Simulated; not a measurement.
# The antisite Sr_Al in SrAl2S4 (Cccm) at charge −1, part 2 of 2

How does the lattice of SrAl2S4 (Cccm) respond to Sr_Al at charge −1, and which states lie at the filling edge? The model is a cell of 56 host atoms with 1 Al taken out and 1 Sr put in.

Plane-wave PAW DFT, PBEsol; relaxation and single points of a defect supercell at fixed charge in a uniform background.

So far: The starting structure; Relaxing the atoms, PBEsol.

## (3) Levels and charges at this geometry

Level of this step: plane-wave PAW DFT, PBEsol; single point of a charged defect supercell on the structure relaxed with PBEsol.

The relaxed structure is kept and the sampling changed to a 2×2×2 shifted mesh. This run also reports how far each state near the gap is spread.

The sampling is now a 2×2×2 shifted mesh.

qm1.point/input.yaml

```yaml
crystal:
  checkpoint: "../qm1.relax.run"
  host: checkpoint
total_charge: -1
basis:
  ecutwfc: 420
  xc_grid: 2
hamiltonian:
  xc: pbesol
kpoints:
  mp_grid: { grid: [2, 2, 2], shift: [0.5, 0.5, 0.5] }
scf:
  occupations: { method: fermi_dirac, width: 0.01 }
  max_iter: 60
output:
  forces: true
  eigenvalues: true
  charged_corrections:
    epsilon: [5.15, 4.65, 4.64]
    static_epsilon: [9.32, 8.46, 7.92]
    defect_position: [0.618609, 0.381391, 0.619814]
  eigenstates: { localisation: true }
  populations: true
  band_densities: [{ bands: [v1, v1] }, { bands: [c1, c1] }]
  write_density: true
  write_potential: true
  volumetric_format: npy
checkpoint:
  read: "../qm1.relax.run"
  write: "../qm1.point.run"
  compress: false
  write_wavefunctions: false
  write_every: 100000
```

Run with:

```console
dft run input.yaml --threads 4 --pin off --max-ram 7536MiB --backend cpu --events-out ev --progress --plain --runs-dir out
```

Numbers of over 12 decimals in the logs are rounded to 6 here.

What it wrote:

```text
[...]
crystal.checkpoint: the structure is that of <dir>, a `relax` run, at its step 9: its result, under pbesol at a charge of -1 e; 56 atoms read, 0 with a starting moment; crystal.structure_sha256 for this input is
[...]
Crystal: 56 atoms, lattice volume = 1277.713 Å³
Basis set: ecut = 420 eV, 24919 PW (Γ), exchange–correlation on 200×162×160 points (8 copies of the dense FFT grid, shifted against one another)
Bands: 220, of which v1, the nominal top of the filled ones, is band 164 counted from 1 (163 counted from 0)
Symmetry: 1 space group operations
[...]
k-points: 4 of 8 (time reversal used)
[...]
Stability of the state it starts from, as read at its close in the unpolarized treatment: not read negative (Ritz values of 1 − χ₀K, real part plus size of imaginary part, from 1.0 to 1.8, by its mixing steps under no symmetry)
[...]
iter 1 solved again at ethr=6.28e-7 eV; its pass at ethr=3.10e-3 eV (dr2=2.06e-3 eV) is discarded
[...]
SCF iter   6: F=-67690.990836 eV  HF=-67690.990836 eV  |F-HF|=2.58e-8  |Δ(HF+E_count)|=   2.03e-7  Δρ=7.33e-7  dr2=1.81e-8  ethr=3.05e-11  ⟨swp⟩=14.2  Hψ=7072  notcnv=0
SCF 1 converged in 6 iterations: F = -67690.990836 eV  dr2 = 1.81e-8
[...]
SCF converged after 6 iterations
Free energy (F): -67690.990836 eV
[...]
Internal energy: -67690.990836 eV  (E = F + TS)
E sigma→0 (E₀):  -67690.990836 eV
Fermi energy:    6.748719 eV
[...]
--- Forces (eV/Å), atoms counted from 1 ---
  atom   1  Sr    -0.00317002    -0.00892218    -0.01327732
  atom   2  Sr    -0.00196627     0.00666488    -0.02223910
  [... 1 atom left out ...]
  atom   4  Sr    -0.00036686    -0.00459463    -0.01214848
  [... 3 atoms left out ...]
  atom   8  Sr     0.00376607     0.00029328     0.00770346
  [... 3 atoms left out ...]
  atom  12  Sr    -0.00585714    -0.00451735    -0.01596184
  [... 1 atom left out ...]
  atom  14  Al    -0.00709179    -0.01320373    -0.00230548
  atom  15  Al     0.01343165     0.02325562     0.00890721
  [... 10 atoms left out ...]
  atom  26  S     -0.00429953    -0.00874301     0.00265548
  [... 1 atom left out ...]
  atom  28  S      0.00041353    -0.01939526     0.00142902
  [... 2 atoms left out ...]
  atom  31  S     -0.00951645    -0.00998218    -0.00387731
  [... 16 atoms left out ...]
  atom  48  S      0.03052179     0.01082610     0.02744694
  [... 5 atoms left out ...]
  atom  54  S     -0.00304700     0.00289757    -0.00184637
  [... 2 atoms left out ...]
  max |Σ_I F_I| component: 5.30e-5 eV/Å
[...]
F Makov-Payne    = n/a  (the rows are of the electrons' constant alone; dft place-levels tells what screens the charge)
[...]
--- Band table (eV) ---
[...]
[... further k-points left out ...]
--- Löwdin populations: 56 sites ---
  site symbol       q [e]
     0     Sr      8.3241
     1     Sr      8.3336
  [... 1 atom left out ...]
     3     Sr      8.3413
  [... 3 atoms left out ...]
     7     Sr      8.3414
  [... 3 atoms left out ...]
    11     Sr      8.3297
  [... 1 atom left out ...]
    13     Al      2.5775
    14     Al      2.5401
  [... 10 atoms left out ...]
    25      S      6.6554
  [... 1 atom left out ...]
    27      S      6.8311
  [... 2 atoms left out ...]
    30      S      6.9081
  [... 16 atoms left out ...]
    47      S      6.8488
  [... 5 atoms left out ...]
    53      S      6.8479
  [... 2 atoms left out ...]
  spilling = 0.013049 (of n_electrons = 328.000000)
--- Band densities, each state counted as filled ---
  window                                       electrons  max residual (eV)  cut levels
  bands: [v1, v1]                               2.000000             1.4e-9           0
  bands: [c1, c1]                               2.000000             5.0e-4           0
```

It took 70 s on 4 threads of Arm Neoverse V2, shared host; peak memory 4.8 GiB; 4.6 min of CPU time.

Under PBEsol at a 2×2×2 shifted mesh the largest force component on this structure is 0.04 eV/Å.

From eigenstates.tsv, first k-point; energies on the run's zero. The participation number counts the atoms that a state is spread over, of 56; bands count from 0.

| spin | band | energy (eV) | occupation | participation | largest share on | share |
| --- | --- | --- | --- | --- | --- | --- |
| both | 158 | 4.439 | 2.00 | 14.6 | S28 | 0.17 |
| both | 159 | 4.509 | 2.00 | 13.3 | S28 | 0.20 |
| both | 160 | 4.561 | 2.00 | 19.0 | S48 | 0.14 |
| both | 161 | 4.740 | 2.00 | 9.4 | S28 | 0.24 |
| both | 162 | 4.817 | 2.00 | 6.9 | S54 | 0.30 |
| both | 163 | 5.033 | 2.00 | 5.4 | S31 | 0.39 |
| both | 164 | 8.436 | 0.00 | 38.6 | Sr6 | 0.06 |
| both | 165 | 8.547 | 0.00 | 40.9 | Sr2 | 0.06 |
| both | 166 | 8.606 | 0.00 | 38.0 | Al20 | 0.06 |
| both | 167 | 8.723 | 0.00 | 46.9 | Al22 | 0.04 |
| both | 168 | 8.756 | 0.00 | 46.1 | Sr1 | 0.06 |

Under PBEsol at the first k-point of a 2×2×2 shifted mesh, the highest filled state is spread over 5 of 56 atoms, and the lowest empty one, 3.40 eV above it, is spread over 39 of 56 atoms.

Valence electrons by atom (Löwdin), nearest atoms first, with the excess over far atoms of the same element, which can also hold differences between inequivalent host sites (the log counts sites from 0):

| atom | distance from the centre (Å) | electrons | excess |
| --- | --- | --- | --- |
| Sr12 | 0.61 | 8.330 | 0.006 |
| S28 | 2.34 | 6.831 | 0.265 |
| S48 | 2.68 | 6.849 | 0.282 |
| S54 | 2.70 | 6.848 | 0.281 |
| S31 | 2.84 | 6.908 | 0.342 |
| Al15 | 3.02 | 2.540 | 0.080 |
| Al14 | 3.08 | 2.577 | 0.118 |
| Sr4 | 3.64 | 8.341 | 0.017 |

Smooth density of the highest filled band in the ab plane at fractional z = 0.620, through the centre, with atoms of Sr and Al and S within 0.45 Å of it.

Values in units of 1e-2 Å⁻³, 13 rows by 16 columns, each cell a mean:
```
0.0 0.1 0.0 0.0 0.0 0.0 0.0 0.0 0.0 0.0 0.1 0.0 0.0 0.0 0.0 0.0
0.1 0.0 0.0 0.0 0.0 0.0 0.0 0.0 0.0 0.0 0.0 0.0 0.0 0.0 0.0 0.0
0.0 0.0 0.0 0.0 0.0 0.0 0.0 0.0 0.0 0.0 0.0 0.0 0.0 0.0 0.0 0.0
0.0 0.0 0.0 0.0 0.1 0.1 0.0 0.1 0.1 0.1 0.0 0.0 0.1 0.1 0.0 0.0
0.0 0.0 0.0 0.0 0.0 0.0 0.0 0.1 0.4 0.5 0.1 0.0 0.2 0.2 0.0 0.0
0.0 0.0 0.0 0.0 0.0 0.0 0.0 0.0 0.3 1.9 1.1 0.1 0.0 0.1 0.0 0.0
0.0 0.0 0.0 0.0 0.0 0.0 0.0 0.0 0.5 0.8 1.0 0.3 0.0 0.0 0.0 0.0
0.0 0.0 0.0 0.0 0.0 0.0 0.0 0.1 0.7 1.5 0.1 0.2 0.1 0.0 0.0 0.0
0.0 0.0 0.0 0.0 0.0 0.0 0.0 0.0 0.2 0.5 0.1 0.0 0.0 0.0 0.0 0.0
0.0 0.0 0.0 0.0 0.0 0.0 0.0 0.0 0.0 0.0 0.1 0.1 0.1 0.2 0.0 0.0
0.1 0.1 0.0 0.0 0.0 0.0 0.0 0.0 0.0 0.0 0.0 0.1 0.2 1.3 0.4 0.0
0.3 0.7 0.1 0.0 0.0 0.0 0.0 0.0 0.1 0.2 0.1 0.0 0.0 0.6 0.6 0.1
0.1 0.5 0.2 0.0 0.0 0.0 0.0 0.0 0.0 0.2 0.2 0.0 0.0 0.0 0.1 0.0
```
Columns run along a (14.7 Å), rows up along b (12.0 Å). Atoms in or near the plane, at fractional coordinates: Sr at (0.37, 0.88), Sr at (0.87, 0.38), Al at (0.12, 0.88), Sr at (0.58, 0.42), Al at (0.13, 0.37), Al at (0.62, 0.87), S at (0.33, 0.67), S at (0.83, 0.17), S at (0.83, 0.66), S at (0.09, 0.08), S at (0.09, 0.58), S at (0.58, 0.09).

Smooth density of the lowest empty band in the ab plane at fractional z = 0.620, through the centre, with atoms of Sr and Al and S within 0.45 Å of it.

Values in units of 1e-3 Å⁻³, 13 rows by 16 columns, each cell a mean:
```
3.1 2.5 1.9 1.5 2.1 2.7 3.7 0.8 0.3 0.7 0.6 0.6 1.1 1.4 1.1 0.7
1.3 2.8 3.9 5.4 2.9 4.1 3.1 1.7 0.8 0.7 0.5 0.5 0.8 1.4 1.5 0.7
0.3 3.1 6.3 5.4 2.4 1.1 4.0 2.4 1.1 1.5 1.2 0.6 0.4 1.2 1.6 1.1
0.7 1.0 4.3 4.8 2.4 2.5 3.6 3.8 1.6 0.8 1.4 0.8 0.8 1.9 1.5 1.4
1.3 0.8 1.2 2.1 1.9 2.4 2.5 4.0 2.7 1.0 1.6 1.3 0.6 1.5 0.9 1.1
1.0 0.9 1.2 0.7 1.2 4.3 2.9 2.5 3.7 1.2 1.7 2.6 1.2 1.3 0.6 0.7
1.1 1.2 1.3 1.3 2.1 4.6 7.1 5.0 5.3 2.1 2.8 1.9 3.0 1.0 0.6 0.5
0.6 0.9 1.2 0.8 1.7 3.9 6.5 8.9 6.4 4.5 7.9 2.9 2.8 2.7 1.7 0.6
1.1 1.2 0.7 1.4 0.7 2.6 4.6 5.5 4.1 5.1 3.0 2.1 1.5 1.3 1.6 1.8
1.5 1.6 1.4 0.9 0.8 1.5 2.9 3.8 2.6 1.5 2.3 0.7 0.5 0.3 1.0 1.9
0.9 0.9 1.1 0.8 0.8 1.0 1.2 1.7 2.0 0.8 1.0 0.9 0.5 0.8 0.9 0.8
1.5 2.9 0.8 1.0 0.8 1.1 0.5 0.3 0.6 1.0 0.6 0.3 0.4 1.1 0.9 0.8
1.7 2.8 1.9 0.7 0.9 1.2 1.1 0.4 0.4 1.1 1.2 0.6 0.8 1.1 0.7 0.9
```
Columns run along a (14.7 Å), rows up along b (12.0 Å). Atoms in or near the plane, at fractional coordinates: Sr at (0.37, 0.88), Sr at (0.87, 0.38), Al at (0.12, 0.88), Sr at (0.58, 0.42), Al at (0.13, 0.37), Al at (0.62, 0.87), S at (0.33, 0.67), S at (0.83, 0.17), S at (0.83, 0.66), S at (0.09, 0.08), S at (0.09, 0.58), S at (0.58, 0.09).

Electrostatic potential energy in the ab plane at fractional z = 0.620, through the centre, with atoms of Sr and Al and S within 0.45 Å of it. With pseudopotentials it is smooth inside the atoms' cores, unlike the true potential.

Ten even steps from '0' (-48 eV) to '9' (10 eV), each cell a mean:
```
98777788999875578999998777889999999999999
98666678999861004789998666679999999999999
98768767899973000268998767767999999999999
99876776799987300037999876776799999999999
99998666789999863247899997666789999999999
99999988887678988778899999888887899999999
99999999985234799999999999999974347999999
99999999997323379999999999999985223699999
98766899999743258999999877899998532479999
99632479999987678999999875689999976689999
99853237999999999998888987789999999999999
99986446999999999998655789999999888999999
98877888999999999998500037999998755689999
98766678999999999998720002799998610037899
99867776899999999999873000589999730001689
99976776689999999999998633589999973000379
99998666689999999999999988889999998621378
99999987788889999999999999999987789987788
99999999987446899999999999999973246999999
99899999998422589999998899999995233699999
98656899999853369999997556899999633479999
98522379999987678999997422589999986689999
99842237999999999999999742268999999999999
99886446899888899999999886568999999999999
```
Columns run along a (14.7 Å; values clipped at the 3rd and 97th percentile), rows up along b (12.0 Å). Atoms in or near the plane, at fractional coordinates: Sr at (0.37, 0.88), Sr at (0.87, 0.38), Al at (0.12, 0.88), Sr at (0.58, 0.42), Al at (0.13, 0.37), Al at (0.62, 0.87), S at (0.33, 0.67), S at (0.83, 0.17), S at (0.83, 0.66), S at (0.09, 0.08), S at (0.09, 0.58), S at (0.58, 0.09).

From the caveats of place-levels on the PBEsol run of this state at a 2×2×2 shifted mesh, each cut to its opening words:

- charge −1: it parts from the run at its places by a charge that spreads by about 3.4 Å along one vector (1.6 Å or more is wide), by its potential at epsilon [5.15, 4.65, [...]
- charge −1: its displacements don't fall off away from the defect: farther atoms stand 0.035 Å off the host's places

## (4) Outcome

| Property | Result |
| --- | --- |
| charge | −1 |
| total moment | none, the run has no spin polarisation |
| energy gained in the first finished relaxation of this state as set up | 5.59 eV, from the randomly displaced start |
| largest displacement from the ideal sites | 0.64 Å |
| neighbours of Sr12 | S 2.62, S 2.73, S 2.74, S 2.91, S 3.06, Al 3.08 Å |
| move of Sr12 off its site | 0.61 Å |
| highest filled state at the first k-point | spread over 5 of 56 atoms |
| lowest empty state at the first k-point | 3.40 eV above it, spread over 39 of 56 atoms |

**Reading.** At charge −1 the cell relaxes by 5.59 eV from its start (a figure that depends in part on that start) in its first finished relaxation; after the last one (PBEsol) atoms stand up to 0.64 Å from the ideal sites; at the first k-point the highest filled state is spread over 5 of 56 atoms and the lowest empty one lies 3.40 eV above it. place-levels (PBEsol) holds charge −1 at 0 μB, and puts (0/−1) at 0.72 eV above the valence top, with a gap of 3.80 eV. The energy fell by 5.589 eV from the randomly displaced start; against the sites as typed, S31 ends farthest off, by 0.64 Å, once the mean shift is taken out. Sr12 ends 0.61 Å from where it was put, so the defect's name tells the start alone. Against a neutral run at the same places, place-levels reads the difference in charge as wide (3.43 Å where it is widest against the cell, wide from 1.60 Å); the carrier so read can be that of either run. Limits: PBEsol makes the gap too small and tends to spread out bound carriers.

[Logs are printed without paths, hosts, clocks, repeated set-up lines and the standing remarks that a program may print on its own settings, such as how far it seeks lower states.]

[Hosts, paths, dates, database ids (printed as entryN), source tags and the programs' standing remarks are cut or masked in the printed files.]

[A defect's name tells the site on which it was built; relaxed atoms can leave that site.]

[For some hosts the program warned that the k-mesh of the response run may be too coarse for force constants and the static dielectric constant; such warnings are not shown here.]
